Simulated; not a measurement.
# Angle-resolved view of trilayer T-NiO2, part 3 of 5

Aim: the bands that angle-resolved photoemission would see on trilayer T-NiO2, and the vacuum level.

DFT, PBEsol+U, plane-wave PAW, default files, scalar-relativistic (the session's first sound run).

So far, gap on the k-mesh (eV): step 3 (relaxation) 1.36.

## (4) Layer-resolved bands, DOS and potential (continued)

A(k,E), total, spin dn over k along the path and E. Zero: valence-band maximum.

Values in eV⁻¹, 12 rows by 16 columns, each cell a mean:
```
0.0 0.0 0.0 0.0 0.0 0.0 0.0 0.0 0.0 0.0 0.0 0.0 0.0 0.0 0.0 0.0
0.0 0.0 0.0 0.0 0.0 0.0 0.0 0.0 0.0 0.0 0.0 0.0 0.0 0.0 0.0 0.0
0.0 0.0 0.0 0.1 0.1 0.1 0.2 0.1 0.1 0.1 0.1 0.1 0.1 0.1 0.1 0.0
2.7 3.0 2.5 2.6 3.5 4.9 4.9 4.9 4.2 2.6 2.7 3.4 4.1 3.8 3.3 2.8
2.7 2.8 2.6 2.7 1.7 0.2 0.1 0.2 1.2 2.5 2.4 2.0 1.3 1.2 2.0 2.5
0.1 0.1 0.4 1.4 1.8 1.7 1.1 1.5 1.8 1.3 0.4 0.1 0.1 0.1 0.1 0.1
1.7 2.8 3.1 5.4 6.0 6.7 7.7 7.2 6.2 6.4 4.5 2.3 1.7 2.2 2.6 1.7
5.1 4.9 4.4 2.4 2.6 2.2 1.2 1.6 2.6 2.8 5.3 6.6 5.9 3.7 2.8 5.0
5.8 5.3 3.8 1.6 0.3 0.6 1.2 0.8 0.3 0.2 0.3 1.9 5.0 7.4 6.8 5.8
4.2 5.0 5.5 4.4 5.0 4.9 3.7 4.6 5.0 5.3 6.9 7.4 5.8 5.0 5.4 4.5
1.4 1.0 3.7 6.0 4.1 4.2 4.0 4.4 3.8 4.8 3.7 2.7 2.5 2.9 2.4 1.4
5.0 4.6 3.0 2.7 3.4 3.8 3.5 3.5 3.8 2.8 2.4 0.9 0.1 0.5 2.9 5.0
```
Columns: k along the path (Å⁻¹) from 0 to 3.54; rows upwards: E (eV) from -7.02 to 6.38.

A(k,E), top over k along the path and E. Zero: valence-band maximum.

Ten even steps from '_' (0.0 eV⁻¹) to '@' (7.9 eV⁻¹), each cell a mean:
```
____________________________________________________________
____________________________________________________________
____________________________________________________________
____________________________________________________________
____________________________________________________________
____________________________________________________________
____________::----==##******##++--------------------::______
####%%##****++==--::__________::--::..::------====--==**####
__________________________________......____________________
____________________________________________________________
____________..::::::..........::::....______________________
______::----::--##%%####%%##**####++--::::..________________
------....==**++::::==++==++++--::==****::::::::::++++++++==
----====**--____----..........::--::__..**##++++==::::::----
--==--::__::==--__________________..------==++====::__..----
..::--====::________________________________::--==##%%++--..
@@%%==------------==####****##++..________::--====++**##%%@@
__::++++==::..--==--__________::**####****++++++++--::::..__
----::::--++##++__________________::==##%%%%**++**::..::----
________::====--========--==========--::__________----..____
##**++==::..::==++******++********==..________________::==##
__..::----::..______..........____..::----..________::--::__
```
Columns: k along the path (Å⁻¹) from 0 to 3.54; rows upwards: E (eV) from -7.02 to 6.38.

A(k,E), middle over k along the path and E. Zero: valence-band maximum.

Ten even steps from '_' (0.0 eV⁻¹) to '@' (7.8 eV⁻¹), each cell a mean:
```
____________________________________________________________
____________________________________________________________
____________________________________________________________
____________________________________________________________
____________________________________________________________
____________________________________________________________
__________..::----==####**####++==------======--==----..____
####%%##****++==--::__________::==::::::::==--------==**####
__________________________________........__________________
____________________________________________________________
__________..::::------::..::------::..______________________
____..::--::::--======##@@%%++======--::....________________
------....--**++====**--::--++====++##**--::::::::==--====--
====--==**--____----::::......----::__::####++++++==--======
--==--::__::==--__________________::----==========::__..----
::::--====::________________________________--====##%%++--::
@@%%++------::::--==####**####++..________::--==++++####%%@@
__::++++==::..--==--__________::######**##++======--::::..__
----::::--++##++__________________::==##%%%%####**--::::----
________::--==--++====------====++====::__________::--..____
**++++==::..::==++**++**********++--..________________::++**
__::::----::::______..::..::::..__..::----..________::==::..
```
Columns: k along the path (Å⁻¹) from 0 to 3.54; rows upwards: E (eV) from -7.02 to 6.38.

Peaks of A(k,E) at the labelled points: for each region the eleven nearest the zero at most, each over 6 % of that point's highest, and the highest may be left out; weight and spread sum the levels within three half widths or 0.3 eV, so near peaks share levels. Peaks of the spectral function, the first 40 of 98 rows:

| point | weight on | E (eV) | A (1/eV) | weight near the peak | rms spread of levels (eV) |
| --- | --- | --- | --- | --- | --- |
| K | total | -3.5 | 37.45 | 12 | 0.077 |
| K | total | -3.42 | 34.8 | 12 | 0.077 |
| K | total | -2.6 | 14.35 | 4 | 0.092 |
| K | total | -2.42 | 15.32 | 6 | 0.139 |
| K | total | -2.26 | 14.57 | 4 | 0.077 |
| K | total | -1.66 | 30.23 | 12 | 0.093 |
| K | total | -1.54 | 33.62 | 12 | 0.093 |
| K | total | -1.44 | 31.25 | 12 | 0.093 |
| K | total | 1.74 | 28.06 | 8 | 0.086 |
| K | total | 1.9 | 28.84 | 12 | 0.137 |
| K | total | 2.08 | 27.48 | 8 | 0.082 |
| K | top | -3.84 | 13.12 | 2.912 | 0.109 |
| K | top | -3.5 | 15.7 | 4 | 0.067 |
| K | top | -2.6 | 3.768 | 1.48 | 0.086 |
| K | top | -2.42 | 7.023 | 2 | 0.12 |
| K | top | -2.26 | 4.096 | 1.515 | 0.074 |
| K | top | -1.64 | 8.128 | 4 | 0.081 |
| K | top | -1.54 | 14.54 | 4 | 0.081 |
| K | top | -1.44 | 9.763 | 4 | 0.081 |
| K | top | 1.74 | 7.545 | 2.982 | 0.081 |
| K | top | 1.9 | 13.25 | 4 | 0.119 |
| K | top | 2.06 | 7.509 | 2.996 | 0.077 |
| K | middle | -5 | 7.159 | 2 | 0.128 |
| K | middle | -4.74 | 5.887 | 2 | 0.128 |
| K | middle | -3.84 | 13.36 | 4.177 | 0.123 |
| K | middle | -3.6 | 15.19 | 6 | 0.174 |
| K | middle | -3.42 | 12.24 | 4 | 0.094 |
| K | middle | -2.6 | 6.816 | 1.04 | 0.019 |
| K | middle | -2.26 | 6.382 | 0.97 | 0.017 |
| K | middle | -1.66 | 14.17 | 3.999 | 0.113 |
| K | middle | -1.42 | 11.84 | 3.999 | 0.113 |
| K | middle | 1.74 | 12.97 | 2.035 | 0.025 |
| K | middle | 2.08 | 12.53 | 2.007 | 0.024 |
| Γ | total | -6.42 | 14.18 | 6 | 0.224 |
| Γ | total | -6.14 | 15.01 | 16 | 0.2 |
| Γ | total | -5.84 | 71.75 | 12 | 0.01 |
| Γ | total | -3.76 | 74.17 | 12 | 0.005 |
| Γ | total | -1.7 | 13.46 | 4 | 0.138 |
| Γ | total | -1.42 | 13.95 | 4 | 0.138 |
| Γ | total | -0.98 | 28.25 | 12 | 0.128 |

The DOS has structure finer than the step of the table below, so its rows give means over 1 eV, whole bins alone (the curve runs from -21.0 to 8.16 eV). Peaks (eV: height): total -17.0: 14.0, -4.7: 13.8, -4.0: 14.1, 2.0: 14.0; O 2p -1.0: 8.34, -0.7: 8.93, 2.0: 7.75, 2.5: 7.19; Ni 3d -5.6: 5.22, -4.7: 8.83, -4.0: 8.82, 2.0: 5.79; O 2s -16.9: 12.7; Ni 4s -18.9: 0.558, -18.5: 0.562, -18.1: 0.499, -17.8: 0.384.

* holds the states left over by the projection beside any projected weight of its own. The DOS by E, zero at the valence-band maximum; means over each step; values in states/eV/cell:

| E (eV) | total | O 2p | Ni 3d | O 2s | Ni 4s | Ni 4p* |
| --- | --- | --- | --- | --- | --- | --- |
| -20 | 6.3e-4 | 1.8e-5 | 0 | 3.8e-4 | 2.3e-4 | 0 |
| -19 | 1.27 | 0.0450 | 0.0127 | 0.840 | 0.371 | 0.00178 |
| -18 | 2.83 | 0.103 | 0.0577 | 2.29 | 0.368 | 0.00819 |
| -17 | 7.87 | 0.0971 | 0.521 | 7.17 | 0.0592 | 0.0128 |
| -16 | 0.0243 | 4.7e-5 | 5.8e-4 | 0.0235 | 6.0e-6 | 4.0e-5 |
| -15 | 0 | 0 | 0 | 0 | 0 | 0 |
| -14 | 0 | 0 | 0 | 0 | 0 | 0 |
| -13 | 0 | 0 | 0 | 0 | 0 | 0 |
| -12 | 0 | 0 | 0 | 0 | 0 | 0 |
| -11 | 0 | 0 | 0 | 0 | 0 | 0 |
| -10 | 0 | 0 | 0 | 0 | 0 | 0 |
| -9 | 0 | 0 | 0 | 0 | 0 | 0 |
| -8 | 0.0225 | 0.00951 | 0.0116 | 3.3e-4 | 0.00105 | 8.9e-5 |
| -7 | 4.03 | 1.59 | 2.28 | 0.0576 | 0.0823 | 0.0266 |
| -6 | 6.24 | 2.26 | 3.80 | 0.106 | 0.0384 | 0.0334 |
| -5 | 9.07 | 3.19 | 5.63 | 0.0779 | 0.142 | 0.0372 |
| -4 | 10.0 | 3.63 | 6.10 | 0.160 | 0.0845 | 0.0558 |
| -3 | 5.61 | 2.66 | 2.64 | 0.110 | 0.156 | 0.0446 |
| -2 | 7.80 | 5.20 | 2.21 | 0.211 | 0.0956 | 0.0865 |
| -1 | 9.30 | 7.48 | 1.61 | 0.105 | 0.0149 | 0.0914 |
| 0 | 1.90 | 1.71 | 0.155 | 0.0187 | 0.00336 | 0.0113 |
| 1 | 0.458 | 0.215 | 0.217 | 0.0209 | 7.3e-4 | 0.00369 |
| 2 | 10.2 | 5.72 | 4.20 | 0.207 | 0.00420 | 0.0601 |
| 3 | 1.35 | 0.824 | 0.518 | 0.00172 | 2.3e-4 | 0.00454 |
| 4 | 0 | 0 | 0 | 0 | 0 | 0 |

Simulated valence spectra by photon energy, shown to 13 eV, since a deeper line would dwarf them at some energies; the 100 % can be that line's tail at the edge; this run's widths, added to any smearing of the DOS itself: Gaussian 0.6 eV, Lorentzian 0.2 eV plus 0.05 an eV of depth. Table of intensity by binding energy, zero at the valence-band maximum; values in % of the maximum within 13 eV:

| binding energy (eV) | 21.2 eV | 40.8 eV | 1486.7 eV | 5950 eV |
| --- | --- | --- | --- | --- |
| -1 | 2.80 | 2.84 | 1.75 | 2.49 |
| 0 | 29.5 | 27.3 | 8.24 | 10.1 |
| 1 | 99.1 | 99.2 | 36.6 | 41.0 |
| 2 | 71.2 | 72.2 | 46.9 | 65.1 |
| 3 | 42.9 | 47.7 | 52.6 | 66.7 |
| 4 | 55.2 | 66.1 | 95.4 | 93.3 |
| 5 | 48.8 | 58.2 | 85.3 | 83.3 |
| 6 | 34.4 | 41.0 | 59.1 | 57.5 |
| 7 | 22.1 | 25.6 | 35.5 | 39.6 |
| 8 | 4.15 | 4.86 | 7.09 | 9.89 |
| 9 | 1.47 | 1.81 | 3.10 | 5.82 |
| 10 | 0.838 | 1.12 | 2.37 | 5.80 |
| 11 | 0.561 | 0.858 | 2.33 | 6.89 |
| 12 | - | 0.769 | 2.73 | 9.15 |

Maxima picked by a test of local sharpness, so broad peaks and shoulders can be missing; peaks within 0.45 eV of a curve's cut are left out. Valence peaks, by row:

| photon energy (eV) | binding energy (eV) | height (% of the maximum within 13 eV) | main shell | its share (%) |
| --- | --- | --- | --- | --- |
| 21.2 | 4.366 | 58.68 | O 2p | 86.81 |
| 21.2 | 1.116 | 100 | O 2p | 97.56 |
| 40.8 | 17.12 | 19.42 | O 2s | 89.05 |
| 40.8 | 4.366 | 70.04 | O 2p | 68.54 |
| 40.8 | 1.116 | 100 | O 2p | 92.81 |
| 1487 | 17.12 | 136.1 | O 2s | 95.73 |
| 1487 | 4.416 | 100 | Ni 3d | 89.86 |
| 1487 | 1.666 | 49.09 | Ni 3d | 71.31 |
| 5950 | 17.12 | 530 | O 2s | 96.48 |
| 5950 | 4.466 | 100 | Ni 3d | 60.95 |
| 5950 | 2.566 | 69.88 | Ni 3d | 36.88 |

From the valence-band maximum. The planar mean, electrostatic potential by z:

z (Å), planar mean, electrostatic potential (eV) and a bar from the least value:
```
        0        8.4 ##############################
        1        8.4 ##############################
        2        8.4 ##############################
        3        8.4 ##############################
        4        8.4 ##############################
        5        8.4 ##############################
        6        8.3 ##############################
        7        7.0 ############################
        8       -8.5 #########
        9      -14.4 ##
       10       -1.5 ##################
       11        7.7 #############################
       12       -4.5 ##############
       13      -15.6 
       14       -6.5 ###########
       15        7.5 #############################
       16        1.4 #####################
       17      -13.2 ###
       18      -10.3 #######
       19        5.9 ###########################
       20        8.3 ##############################
       21        8.4 ##############################
       22        8.4 ##############################
       23        8.4 ##############################
       24        8.4 ##############################
       25        8.4 ##############################
```

The intensity has structure finer than the step of the table below, so its rows give means over 1 eV, whole bins alone (the curve runs from -21.0 to 1.46 eV). Peaks (eV: height): O K -4.3: 51.9, -1.0: 100.0; O K, E along x -4.3: 67.0, -0.9: 78.5; O K, E along y -4.3: 67.0, -0.9: 78.5; O K, E along z -1.3: 148; Ni L-alpha -4.4: 100.0.

Shapes are the site's partial DOS without matrix elements, which overweights lines from ligand s bands. The intensity by emission energy less the core level's binding energy, zero at the valence-band maximum; means over each step; values in % of the unpolarised maximum:

| emission energy less the core level's binding energy (eV) | O K | O K, E along x | O K, E along y | O K, E along z | Ni L-alpha |
| --- | --- | --- | --- | --- | --- |
| -20 | 0.251 | 0.132 | 0.132 | 0.489 | 0.527 |
| -19 | 0.656 | 0.273 | 0.273 | 1.42 | 1.00 |
| -18 | 1.16 | 0.529 | 0.529 | 2.41 | 2.44 |
| -17 | 1.02 | 0.478 | 0.478 | 2.10 | 4.19 |
| -16 | 0.391 | 0.241 | 0.241 | 0.690 | 2.06 |
| -15 | 0.246 | 0.207 | 0.207 | 0.324 | 1.00 |
| -14 | 0.240 | 0.231 | 0.231 | 0.258 | 0.832 |
| -13 | 0.275 | 0.282 | 0.282 | 0.261 | 0.894 |
| -12 | 0.343 | 0.364 | 0.364 | 0.302 | 1.09 |
| -11 | 0.463 | 0.500 | 0.500 | 0.388 | 1.47 |
| -10 | 0.687 | 0.751 | 0.751 | 0.557 | 2.18 |
| -9 | 1.22 | 1.35 | 1.35 | 0.958 | 3.84 |
| -8 | 3.95 | 4.48 | 4.48 | 2.90 | 10.3 |
| -7 | 19.2 | 21.1 | 21.1 | 15.4 | 36.2 |
| -6 | 30.2 | 31.6 | 31.6 | 27.5 | 61.8 |
| -5 | 42.6 | 51.5 | 51.5 | 24.9 | 87.3 |
| -4 | 47.1 | 60.5 | 60.5 | 20.2 | 91.6 |
| -3 | 41.1 | 52.5 | 52.5 | 18.3 | 55.4 |
| -2 | 70.9 | 64.5 | 64.5 | 83.6 | 41.3 |
| -1 | 93.6 | 71.1 | 71.1 | 139 | 28.5 |
| 0 | 31.6 | 17.7 | 17.7 | 59.4 | 8.54 |

Sums over each group's atoms; left-over states aren't shared out by site. Site centres, by row:

| group | element | shell | occupied states | centre of occupied part (eV) | centre up to the window's top (eV) |
| --- | --- | --- | --- | --- | --- |
| layer 1 | O | 2s | 1.86 | -16.3 | -15.89 |
| layer 1 | O | 2p | 4.667 | -2.995 | -2.006 |
| layer 2 | Ni | 4s | 0.471 | -12.14 | -11.33 |
| layer 2 | Ni | 3d | 8.332 | -4.587 | -3.491 |
| layer 3 | O | 2s | 1.861 | -16.33 | -15.92 |
| layer 3 | O | 2p | 4.663 | -3.055 | -2.051 |
| middle | O | 2s | 3.722 | -16.33 | -15.96 |
| middle | O | 2p | 9.327 | -3.055 | -2.053 |
| middle | Ni | 4s | 0.4742 | -12.14 | -12.04 |
| middle | Ni | 3d | 8.334 | -4.593 | -3.497 |
| other layers | O | 2s | 3.722 | -16.32 | -15.9 |
| other layers | O | 2p | 9.331 | -3.025 | -2.029 |
| other layers | Ni | 4s | 0.471 | -12.14 | -11.33 |
| other layers | Ni | 3d | 8.332 | -4.587 | -3.491 |

Window up to 8.2 eV. Shell moments, by row:

| element | shell | occupied states an atom | centre of occupied part (eV) | rms width of occupied part (eV) | centre up to the window's top (eV) | rms width up to the window's top (eV) |
| --- | --- | --- | --- | --- | --- | --- |
| O | 2s | 1.861 | -16.32 | 3.77 | -15.92 | 4.613 |
| O | 2p | 4.665 | -3.035 | 2.425 | -2.037 | 2.981 |
| Ni | 4s | 0.4721 | -12.14 | 7.19 | -11.56 | 7.817 |
| Ni | 4p* | 0.1366 | -3.875 | 3.813 | -0.5627 | 5.848 |
| Ni | 3d | 8.333 | -4.589 | 2.537 | -3.493 | 3.387 |

Shapes are the site's partial DOS without matrix elements, which overweights lines from ligand s bands. Emission peaks, by row:

| line | energy (eV) | height (%) |
| --- | --- | --- |
| O K | -4.366 | 51.92 |
| O K | -1.066 | 100 |
| O K, E along x | -4.316 | 67.07 |
| O K, E along x | -2.466 | 68.76 |
| O K, E along x | -0.9658 | 78.66 |
| O K, E along y | -4.316 | 67.07 |
| O K, E along y | -2.466 | 68.76 |
| O K, E along y | -0.9658 | 78.66 |
| O K, E along z | -5.666 | 28.93 |
| O K, E along z | -1.316 | 148.4 |
| Ni L-alpha | -4.466 | 100 |

The spectra weight each projected shell by its atomic cross section (Dirac–Hartree–Slater) and angular factor, for linear light with the analyser at 0° from the polarisation. Broadening, on top of any smearing of the DOS itself: a Gaussian of 0.6 eV and a Lorentzian of 0.2 eV plus 0.05 times the binding energy (full widths), Fermi edge at 77 K. Each atom is damped by exp[−depth/(λ cos θ)], θ = 60° from the normal, λ from the universal curve. Curves are cut 10 eV under the photon energy, above any shell that the free atom's threshold puts out of reach, or at the lower edge of the window: 11.2 eV at 21.2 eV, 21.1 eV at 40.8 eV, 21.1 eV at 1486.7 eV and 21.1 eV at 5950 eV. A star in tables and legends marks shells that hold the states left over by the projection (0.5 % of the filled ones), a stand-in for orbitals that the files don't project on. Dipole terms alone, which is rough above 3 keV; no background, satellites or final-state effects.

How the area divides among the shells (%):

| shell | 21.2 eV | 40.8 eV | 1486.7 eV | 5950 eV |
| --- | --- | --- | --- | --- |
| O 2s | 0.0 | 9.4 | 45.7 | 75.1 |
| O 2p | 92.4 | 72.8 | 3.9 | 1.2 |
| Ni 4s | 0.0 | 0.1 | 2.2 | 9.9 |
| Ni 3d | 7.5 | 17.7 | 48.0 | 13.6 |

Cross sections used, in Mb an electron:

| shell | 21.2 eV | 40.8 eV | 1486.7 eV | 5950 eV |
| --- | --- | --- | --- | --- |
| O 2s | - | 0.40 | 9.4e-4 | 1.8e-5 |
| O 2p | 2.7 | 1.6 | 6.3e-5 | 3.1e-7 |
| Ni 4s | 0.034 | 0.053 | 3.6e-4 | 1.9e-5 |
| Ni 3d | 0.56 | 1.1 | 6.8e-4 | 3.0e-6 |

Regions along c: top from 15.2 to 22.3 Å, middle from 10.9 to 15.2 Å.

The largest force component on a free atom is 0.059 eV/Å, a little over the usual target of 0.03 eV/Å. The starting moments died away, so the state found is non-magnetic.

Cost of the run (SCF, states at listed k-points and DOS, PBEsol+U, spin-polarised, NiO2, 9 atoms, k-mesh 12×12×1, cutoff 420 eV): 40 s of wall time on 4 threads of Arm Neoverse V1, shared host.

(Part 3 of 5 ends here.)

[Logs are printed without paths, hosts, clocks, repeated set-up lines and the standing remarks that a program may print on its own settings, such as how far it seeks lower states.]

[Hosts, paths, dates, database ids (printed as entryN), source tags and the programs' standing remarks are cut or masked in the printed files.]

[Maps of the electrostatic potential energy from the program leave out the sawtooth potential of an applied field or a dipole correction, so their vacuum need not be flat; work functions include it.]
